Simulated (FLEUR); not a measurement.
## FeAgO2: which magnetic order is lowest

A self-consistent run ends on one state, which hangs on the start. Several orders of FeAgO2 are started in FLEUR and their energies compared.

Method: PBEsol with U = 5.4 eV, J = 0.9 eV on Fe d; all-electron FLAPW, Dirac cores, scalar-relativistic bands, in FLEUR MaX-R8.1.

The database entry behind the starting cell has ideal inner coordinates that were not refined, so it need not match the best structure at ambient conditions.

## (1) Set-up

It takes space group P6_3/mmc (No. 194, hexagonal). The conventional cell has a = 3.039 Å, b = 3.039 Å, c = 12.395 Å, α = 90.00°, β = 90.00°, γ = 120.00°. Nearest to Fe lie 6 O at 2.04 Å. Nearest to Ag lie 2 O at 2.07 Å. Nearest to O lie 3 Fe at 2.04 Å and 1 Ag at 2.07 Å. Farther neighbours and most contacts between anions are not listed.

Coordinates:

```cif
data_structure
_symmetry_space_group_name_H-M 'P6_3/mmc'
_symmetry_Int_Tables_number 194
_cell_length_a 3.0390
_cell_length_b 3.0390
_cell_length_c 12.3950
_cell_angle_alpha 90.000
_cell_angle_beta 90.000
_cell_angle_gamma 120.000
_cell_volume 99.14
loop_
_atom_site_label
_atom_site_type_symbol
_atom_site_symmetry_multiplicity
_atom_site_Wyckoff_symbol
_atom_site_fract_x
_atom_site_fract_y
_atom_site_fract_z
_atom_site_occupancy
Fe1 Fe 2 a 0.00000 0.00000 0.00000 1
Ag1 Ag 2 c 0.33333 0.66667 0.25000 1
O1 O 4 f 0.33333 0.66667 0.08330 1
```

## (2) Order 1, typed as ferro ++

The parallel start is the test of whether parallel moments hold. A Hubbard U acts on the open shell, since semilocal functionals spread its electrons too much.

inpgen writes inp.xml from crystal.txt; cutoffs, mixing, functional, smearing and local orbitals are then set in the file. The k list default-1 (kpts.xml, not shown) is a Γ-centred 8×8×2 mesh; where the ranks do not divide the number of points, some are split in two of half the weight.

Input file inp.xml:

```
<?xml version="1.0" encoding="UTF-8" standalone="no"?>
<fleurInput fleurInputVersion="0.39">
   <comment>
      FeAgO2
   </comment>
   <calculationSetup>
      <cutoffs Kmax="4.4" Gmax="13.2" GmaxXC="13.2" numbands="0"/>
      <scfLoop itmax="130" minDistance="0.0001" maxIterBroyd="15" imix="Anderson" alpha="0.05" precondParam="0.0" spinf="2.0" sdNocoIR="T"/>
      <coreElectrons ctail="T" frcor="F" kcrel="0" coretail_lmax="0"/>
      <xcFunctional name="PBEs" relativisticCorrections="F"/>
      <magnetism jspins="2"/>
      <soc l_soc="F" theta="0.0" phi="0.0" spav="F"/>
      <expertModes spex="0" secvar="F"/>
      <geometryOptimization l_f="F" forcealpha="1.0" forcemix="BFGS" epsdisp="0.00001" epsforce="0.00001"/>
      <ldaU l_linMix="F" mixParam="0.05" spinf="1.0"/>
   </calculationSetup>
   <cell>
      <bzIntegration valenceElectrons="90.0" mode="hist" fermiSmearingEnergy="0.00183747">
         <kPointListSelection listName="default-1"/>
         <xi:include xmlns:xi="http://www.w3.org/2001/XInclude" href="kpts.xml"> </xi:include>
      </bzIntegration>
      <xi:include xmlns:xi="http://www.w3.org/2001/XInclude" href="sym.xml"> </xi:include>
      <bulkLattice scale="1.0">
         <bravaisMatrix>
            <row-1>    5.7428776926594001     0.0000000000000000     0.0000000000000000</row-1>
            <row-2>   -2.8714388463297000     4.9734779726682845     0.0000000000000000</row-2>
            <row-3>    0.0000000000000000     0.0000000000000000    23.4231553144169986</row-3>
         </bravaisMatrix>
      </bulkLattice>
   </cell>
   <atomSpecies>
      <species name="Iron (Fe) 4.001" element="Fe" atomicNumber="26">
         <mtSphere radius="2.4" gridPoints="793" logIncrement="0.015"/>
         <atomicCutoffs lmax="10" lnonsphr="8"/>
         <electronConfig flipSpins="F">
            <coreConfig>(1s1/2) (2s1/2) (2p1/2) (2p3/2)</coreConfig>
            <valenceConfig>(3s1/2) (3p1/2) (3p3/2) (4s1/2) (3d3/2) (3d5/2)</valenceConfig>
            <stateOccupation state="(3d3/2)" spinUp="2.0" spinDown="0.4"/>
            <stateOccupation state="(3d5/2)" spinUp="3.0" spinDown="0.6"/>
         </electronConfig>
         <energyParameters s="4" p="4" d="3" f="4"/>
         <ldaU l="2" U="5.4" J="0.9" l_amf="F"/>
         <lo type="SCLO" l="0" n="3" eDeriv="0"/>
         <lo type="SCLO" l="1" n="3" eDeriv="0"/>
      </species>
      <species name="Silver (Ag)" element="Ag" atomicNumber="47">
         <mtSphere radius="2.45" gridPoints="811" logIncrement="0.016"/>
         <atomicCutoffs lmax="10" lnonsphr="8"/>
         <electronConfig flipSpins="F">
            <coreConfig>(1s1/2) (2s1/2) (2p1/2) (2p3/2) (3s1/2) (3p1/2) (3p3/2) (4s1/2) (3d3/2) (3d5/2)</coreConfig>
            <valenceConfig>(4p1/2) (4p3/2) (5s1/2) (4d3/2) (4d5/2)</valenceConfig>
            <stateOccupation state="(5s1/2)" spinUp="0.500000" spinDown="0.500000"/>
         </electronConfig>
         <energyParameters s="5" p="5" d="4" f="4"/>
         <lo type="SCLO" l="1" n="4" eDeriv="0"/>
      </species>
      <species name="Oxygen (O)" element="O" atomicNumber="8">
         <mtSphere radius="1.35" gridPoints="447" logIncrement="0.023"/>
         <atomicCutoffs lmax="6" lnonsphr="4"/>
         <electronConfig flipSpins="F">
            <coreConfig>(1s1/2)</coreConfig>
            <valenceConfig>(2s1/2) (2p1/2) (2p3/2)</valenceConfig>
            <stateOccupation state="(2p1/2)" spinUp="0.666667" spinDown="0.666667"/>
            <stateOccupation state="(2p3/2)" spinUp="1.333333" spinDown="1.333333"/>
         </electronConfig>
         <energyParameters s="2" p="2" d="3" f="4"/>
      </species>
   </atomSpecies>
   <atomGroups>
      <atomGroup species="Iron (Fe) 4.001">
         <relPos label="                   1">.0000000000 .0000000000 .0000000000</relPos>
         <relPos label="                   2">.0000000000 .0000000000 1.000/2.000</relPos>
         <force calculate="T" relaxXYZ="TTT"/>
      </atomGroup>
      <atomGroup species="Silver (Ag)">
         <relPos label="                   3">1.000/3.000 -1.000/3.000 1.000/4.000</relPos>
         <relPos label="                   4">-1.000/3.000 1.000/3.000 -1.000/4.000</relPos>
         <force calculate="T" relaxXYZ="TTT"/>
      </atomGroup>
      <atomGroup species="Oxygen (O)">
         <relPos label="                   5">1.000/3.000 -1.000/3.000 .0833000000</relPos>
         <relPos label="                   6">-1.000/3.000 1.000/3.000 -.4167000000</relPos>
         <relPos label="                   7">1.000/3.000 -1.000/3.000 .4167000000</relPos>
         <relPos label="                   8">-1.000/3.000 1.000/3.000 -.0833000000</relPos>
         <force calculate="T" relaxXYZ="TTT"/>
      </atomGroup>
   </atomGroups>
   <output dos="F" band="F" slice="F">
      <bandDOS minEnergy="-.5*Htr" maxEnergy="0.5*Htr" sigma="0.015" storeEVData="T"/>
      <plotting iplot="0" polar="F">
         <plot TwoD="T" vec1="  1.0  0.0  0.0" vec2="  0.0  1.0  0.0" vec3="  0.0  0.0  1.0" zero="  0.0  0.0  0.0" file="plot"/>
      </plotting>
      <moessbauerParams electricFieldGradient="F" isomerShift="F" coreHyperfine="F" valenceHyperfine="F"/>
   </output>
</fleurInput>
```

Input file crystal.txt:

```
FeAgO2
&input film=F cartesian=F /
3.03900000000  0.00000000000  0.00000000000
-1.51950000000  2.63185120210  0.00000000000
0.00000000000  0.00000000000  12.39500000000
1.8897261246
1.0 1.0 1.0

8
26 0.00000000000  0.00000000000  0.00000000000 : 4.001
26 0.00000000000  0.00000000000  0.50000000000 : 4.001
47 0.33333333333  0.66666666667  0.25000000000
47 0.66666666667  0.33333333333  0.75000000000
8 0.33333333333  0.66666666667  0.08330000000
8 0.66666666667  0.33333333333  0.58330000000
8 0.33333333333  0.66666666667  0.41670000000
8 0.66666666667  0.33333333333  0.91670000000

&kpt div1=8 div2=8 div3=2 gamma=T /
```

Started as:

```console
$ OMP_NUM_THREADS=1 inpgen -f crystal.txt > inpgen.log  # inp.xml is then edited as shown
$ OMP_NUM_THREADS=1 mpirun -n 4 fleur_MPI > fleur.log
```

The program printed:

```text
Welcome to FLEUR        (www.flapw.de)
      MaX-Release 8.1          (www.max-centre.eu)

 ========== k-point set info ==========
 Selected k-point list: default-1
 k-point list type: mesh
 8 x 8 x 2
 Number of k points: 20

 ------------Calculation Setup---------------------------
 Number of MPI-tasks      :            4
 Number of PE/node        :            4
 Number of OMP-threads    :            1
 k-points in parallel     :            4
 pe's per k-point         :            1
 No of k-point loops      :            5
 Eigenvalue solver        :       lapack
 Number of basis functions:         1024
 Approximate size of matrices (H+S) per k-point:         0.016 GB
 --------------------------------------------------------
 no density matrix found ... skipping LDA+U
 Reset of history
 Iteration:     1   Distance:      29.81413273 me/bohr^3
 Iteration:     2   Distance:      23.56532885 me/bohr^3
 Iteration:     3   Distance:      19.66446564 me/bohr^3
 Iteration:     4   Distance:      12.73996069 me/bohr^3
 Iteration:     5   Distance:      11.38495041 me/bohr^3
 Iteration:     6   Distance:       8.18578185 me/bohr^3
 Iteration:     7   Distance:       4.84251133 me/bohr^3
 Iteration:     8   Distance:       2.27459777 me/bohr^3
 Iteration:     9   Distance:       2.23036291 me/bohr^3
 Iteration:    10   Distance:       1.23764271 me/bohr^3
 Iteration:    11   Distance:       0.77842594 me/bohr^3
 Iteration:    12   Distance:       0.30762698 me/bohr^3
 Iteration:    13   Distance:       0.27184649 me/bohr^3
 Iteration:    14   Distance:       0.10223551 me/bohr^3
 Iteration:    15   Distance:       0.07596902 me/bohr^3
 Iteration:    16   Distance:       0.05876424 me/bohr^3
 Iteration:    17   Distance:       0.05241427 me/bohr^3
 Iteration:    18   Distance:       0.03314518 me/bohr^3
 Iteration:    19   Distance:       0.01304968 me/bohr^3
 Iteration:    20   Distance:       0.00802252 me/bohr^3
 Iteration:    21   Distance:       0.00611571 me/bohr^3
 Iteration:    22   Distance:       0.00208224 me/bohr^3
 Iteration:    23   Distance:       0.00068186 me/bohr^3
 Iteration:    24   Distance:       0.00077052 me/bohr^3
 Iteration:    25   Distance:       0.00023303 me/bohr^3
 Iteration:    26   Distance:       0.00003307 me/bohr^3

 ********************************************************************
 Run finished successfully
 Stop message:
   all done
 ********************************************************************

--- out.xml (last complete iteration) ---
<iteration numberForCurrentRun="   26" overallNumber="   26">
         [... left out ...]
         <bandgap value="1.0745423278" units="eV"/>
         <sumValenceSingleParticleEnergies value="-51.9944294726" units="Htr"/>
         <FermiEnergy value="0.2539354535" units="Htr"/>
         <valenceDensity>
            <mtCharges spin="1">
               <mtCharge atomType="1" total="9.5405372" s="1.1998412" p="3.2644048" d="4.9883904" f="0.0612338"/>
               <mtCharge atomType="2" total="7.8498026" s="0.1794689" p="3.1083168" d="4.5293434" f="0.0230126"/>
               <mtCharge atomType="3" total="2.2614683" s="0.6766379" p="1.5809996" d="0.0033161" f="0.0004345"/>
            </mtCharges>
            <mtCharges spin="2">
               <mtCharge atomType="1" total="5.2761367" s="1.1727065" p="3.2391143" d="0.7834590" f="0.0578098"/>
               <mtCharge atomType="2" total="7.7899870" s="0.1649982" p="3.0990485" d="4.4962069" f="0.0210874"/>
               <mtCharge atomType="3" total="2.0189667" s="0.6586193" p="1.3578823" d="0.0022085" f="0.0002156"/>
            </mtCharges>
            <spinDependentCharge spin="1" total="50.0000000" interstitial="6.1734471" mtSpheres="43.8265529"/>
            <spinDependentCharge spin="2" total="40.0000000" interstitial="5.7918858" mtSpheres="34.2081142"/>
            <totalCharge value="90.0000000000"/>
         </valenceDensity>
         [... left out ...]
         <allElectronCharges>
            <spinDependentCharge spin="1" total="94.0000000" interstitial="6.1743608" mtSpheres="87.8256392"/>
            <spinDependentCharge spin="2" total="84.0000000" interstitial="5.7927985" mtSpheres="78.2072015"/>
            <totalCharge value="177.9999999747"/>
         </allElectronCharges>
         <magneticMomentsInMTSpheres units="muBohr">
            <globalMagMoment atomType="1" vec="0.00000   0.00000   4.26440"/>
            <localMagMoment atomType="1" vec="0.00000   0.00000   4.26440"/>
            <globalMagMoment atomType="2" vec="0.00000   0.00000   0.05982"/>
            <localMagMoment atomType="2" vec="0.00000   0.00000   0.05982"/>
            <globalMagMoment atomType="3" vec="0.00000   0.00000   0.24250"/>
            <localMagMoment atomType="3" vec="0.00000   0.00000   0.24250"/>
         </magneticMomentsInMTSpheres>
         <moessbauerParams unitsHFF="kG" unitsIS="e/bohr^3" unitsEFG="Htr/bohr^2">
         </moessbauerParams>
         <totalEnergy value="   -13472.6930549519" units="Htr">
            <sumOfEigenvalues value="    -7986.8845743923">
               <coreElectrons value="-7934.8901449196"/>
               <valenceElectrons value="-51.9944294726"/>
            </sumOfEigenvalues>
            <densityCoulombPotentialIntegral value="-21411.8515566243"/>
            <densityEffectivePotentialIntegral value="-21984.5875818157"/>
            <chargeDenXCDenIntegral value="-436.4746694288"/>
            <FockExchangeEnergyValence value="0.0000000000"/>
            <FockExchangeEnergyCore value="0.0000000000"/>
            <atomTypeDependentContributions atomType="1">
               <electronNucleiInteractionDifferentMTs value="3035.8265572548"/>
               <MadelungTerm value="-19.1425303544"/>
            </atomTypeDependentContributions>
            <atomTypeDependentContributions atomType="2">
               <electronNucleiInteractionDifferentMTs value="12870.2537964073"/>
               <MadelungTerm value="-39.6059033764"/>
            </atomTypeDependentContributions>
            <atomTypeDependentContributions atomType="3">
               <electronNucleiInteractionDifferentMTs value="342.0393845185"/>
               <MadelungTerm value="-21.9833915858"/>
            </atomTypeDependentContributions>
            <dftUCorrection value="-0.8559488629"/>
            <tkbTimesEntropy value="0.0000000000"/>
            <freeEnergy value="-13472.6930549519"/>
            <extrapolationTo0K value="-13472.6930549519"/>
         </totalEnergy>
         <ldaUDensityMatrix>
            <densityMatrixFor spin="1" atomType="1" uIndex="1" l="2" U="5.40000000" J="0.90000000">
               (+0.99830,+0.00000) (+0.00000,+0.00000) (+0.00000,+0.00000) (+0.00000,+0.02394) (+0.00000,+0.00000)
               (+0.00000,+0.00000) (+1.00735,+0.00000) (+0.00000,+0.00000) (+0.00000,+0.00000) (+0.00000,-0.02394)
               (+0.00000,+0.00000) (+0.00000,+0.00000) (+0.97710,+0.00000) (+0.00000,+0.00000) (+0.00000,+0.00000)
               (+0.00000,-0.02394) (+0.00000,+0.00000) (+0.00000,+0.00000) (+1.00735,+0.00000) (+0.00000,+0.00000)
               (+0.00000,+0.00000) (+0.00000,+0.02394) (+0.00000,+0.00000) (+0.00000,+0.00000) (+0.99830,+0.00000)
            </densityMatrixFor>
            <densityMatrixFor spin="2" atomType="1" uIndex="1" l="2" U="5.40000000" J="0.90000000">
               (+0.15862,+0.00000) (+0.00000,+0.00000) (+0.00000,+0.00000) (+0.00000,+0.11274) (+0.00000,+0.00000)
               (+0.00000,+0.00000) (+0.20696,+0.00000) (+0.00000,+0.00000) (+0.00000,+0.00000) (+0.00000,-0.11274)
               (+0.00000,+0.00000) (+0.00000,+0.00000) (+0.05229,+0.00000) (+0.00000,+0.00000) (+0.00000,+0.00000)
               (+0.00000,-0.11274) (+0.00000,+0.00000) (+0.00000,+0.00000) (+0.20696,+0.00000) (+0.00000,+0.00000)
               (+0.00000,+0.00000) (+0.00000,+0.11274) (+0.00000,+0.00000) (+0.00000,+0.00000) (+0.15862,+0.00000)
            </densityMatrixFor>
         </ldaUDensityMatrix>
         <ldaUDensityMatrixConvergence>
            <distance spin="1" distance="0.000000"/>
            <distance spin="2" distance="0.000001"/>
         </ldaUDensityMatrixConvergence>
         <densityConvergence units="me/bohr^3">
            <chargeDensity spin="1" distance="0.0000182321"/>
            <chargeDensity spin="2" distance="0.0000190484"/>
            <overallChargeDensity distance="0.0000330667"/>
            <spinDensity distance="0.0000172365"/>
         </densityConvergence>
      </iteration>
```

Wall time 2.8 min (4 MPI ranks of Arm Neoverse V1, shared host); peak memory 0.44 GiB; 11 min of CPU time.

Spin moment in the muffin-tin sphere by atom:

```
atom  spin moment in the muffin-tin sphere (μB)
 Fe1                                       4.26
 Fe2                                       4.26
 Ag3                                       0.06
 Ag4                                       0.06
  O5                                       0.24
  O6                                       0.24
  O7                                       0.24
  O8                                       0.24
```

Read from the output:

```
free energy                                                       : -366610.6545 eV
program's band gap on this mesh (in a metal only a level spacing) : 1.075 eV
magnetization                                                     : 10 μB
final state                                                       : ferromagnetic
```

After 26 cycles the largest moment stands at 4.26 μB.

(Continued in part 2 of 2.)

[Logs and program files are shortened in this print: banners, set-up blocks, solver, clock and traceback lines can be left out without a mark of their own.]

[Logs are printed without paths, hosts, clocks, repeated set-up lines and the standing remarks that a program may print on its own settings, such as how far it seeks lower states.]

[Hosts, paths, dates, database ids (printed as entryN), source tags and the programs' standing remarks are cut or masked in the printed files.]

[Where a cell is said to come from a database of computed structures, the database is the Materials Project.]
